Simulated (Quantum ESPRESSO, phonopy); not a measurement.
## PbS: energy less the reference against volume, fitted and tested on a withheld row

The database entry behind the starting cell differs from later determinations by our own check (about 0.1 % short), so it need not match the best structure at ambient conditions.

System: PbS, 1 Pb and 1 S in the cell, space group Fm-3m. From the study “Grüneisen parameters and expansion of PbS (Fm-3m)”.

Method: DFT PBE+D3(BJ), scalar-relativistic, plane waves, GBRV ultrasoft pseudopotentials (Quantum ESPRESSO 7.5). Settings shared by all rows: cutoff 40 Ry. The q-mesh is coarse, and the expansion can converge slowly with it.

The table, with one value held back:

| volume (Å³/atom) | energy less the reference (meV/atom) |
| --- | --- |
| 25.277 | 4.51 |
| 25.668 | 1.12 |
| 26.059 | 0.00 |
| 26.45 | 0.98 |
| 26.841 | 3.92 |
| 27.362 | ? |

Q: Fit the rows given and predict the energy less the reference at volume = 27.362 Å³/atom.

**Law.** Energy against volume follows the Birch–Murnaghan form, which is a polynomial in the Eulerian strain: second order (which fixes B′ at 4), a parabola in t = (V/26.45)^(−2/3) − 1. In symbols, E = c0 + c1 t + c2 t², with energy less the reference in meV/atom.

**Fit.** Least squares on 5 rows gives c0 = 0.98225, c1 = -201.382 and c2 = 10301.8.

```csv
volume (Å³/atom),t,computed,fit,computed − fit
25.277,0.030703,4.51,4.510,0.000
25.668,0.020209,1.12,1.120,0.000
26.059,0.0099781,0.00,-0.001,0.001
26.45,0,0.98,0.982,-0.002
26.841,-0.0097352,3.92,3.919,0.001
```

The slope vanishes at t = 0.009774, so the minimum lies at V = 26.45 × (1 + t)^(−3/2) = 26.07 Å³/atom. There B = V d²E/dV² = (4/9)(1 + t)² (d²E/dt²) / V = 57.4 GPa.

**Prediction.** At volume = 27.362 Å³/atom, t = -0.022346, so the law predicts 10.626 meV/atom. The computed value is 10.59 meV/atom, 0.036 below the prediction. The row lies beyond the fitted rows, so this is an extrapolation. The miss is 28 times the rms residual of the fit, 0.001.

Wall times in the study that this comes from, which may hold more runs than are used here (PBE+D3(BJ), PbS, cutoff 40 Ry), on shared hosts:

| program | run | atoms | k-mesh | supercell | hardware | runs | wall time |
| --- | --- | --- | --- | --- | --- | --- | --- |
| Quantum ESPRESSO's pw.x | SCF | 2 | 6×6×6 | – | 8 MPI ranks of Arm Neoverse N1 | 1 | 3.1 s |
| Quantum ESPRESSO's pw.x | cell relaxation | 2 | 10×10×10 | – | 8 MPI ranks of Arm Neoverse N1 | 1 | 24 s |
| Quantum ESPRESSO's pw.x | SCF | 2 | 10×10×10 | – | 8 MPI ranks of Arm Neoverse N1 | 6 | 7.9 to 12 s each |
| Quantum ESPRESSO's d3hess.x | Hessian of the dispersion term | 2 | 10×10×10 | – | 1 thread of Arm Neoverse N1 | 5 | 2.5 to 2.6 s each |
| Quantum ESPRESSO's ph.x | phonons by linear response | 2 | 10×10×10 | – | 8 MPI ranks of Arm Neoverse N1 | 6 | 1.8 to 3 min each |
| Quantum ESPRESSO's pw.x | SCF | 16 in the unit cell | 4×4×4 | 2×2×2 | 4 MPI ranks of Arm Neoverse N1 | 6 | 11 to 14 min each |
| Quantum ESPRESSO's pw.x | SCF | 16 in the unit cell | 6×6×6 | 2×2×2 | 4 MPI ranks of Arm Neoverse N1 | 1 | 26 min |

Each time is that of one step. Some steps read the files of earlier runs, which need not all be listed here.

[Logs are printed without paths, hosts, clocks, repeated set-up lines and the standing remarks that a program may print on its own settings, such as how far it seeks lower states.]

[Hosts, paths, dates, database ids (printed as entryN), source tags and the programs' standing remarks are cut or masked in the printed files.]

[A step with changed settings may run another functional than the one named; its input shows which.]
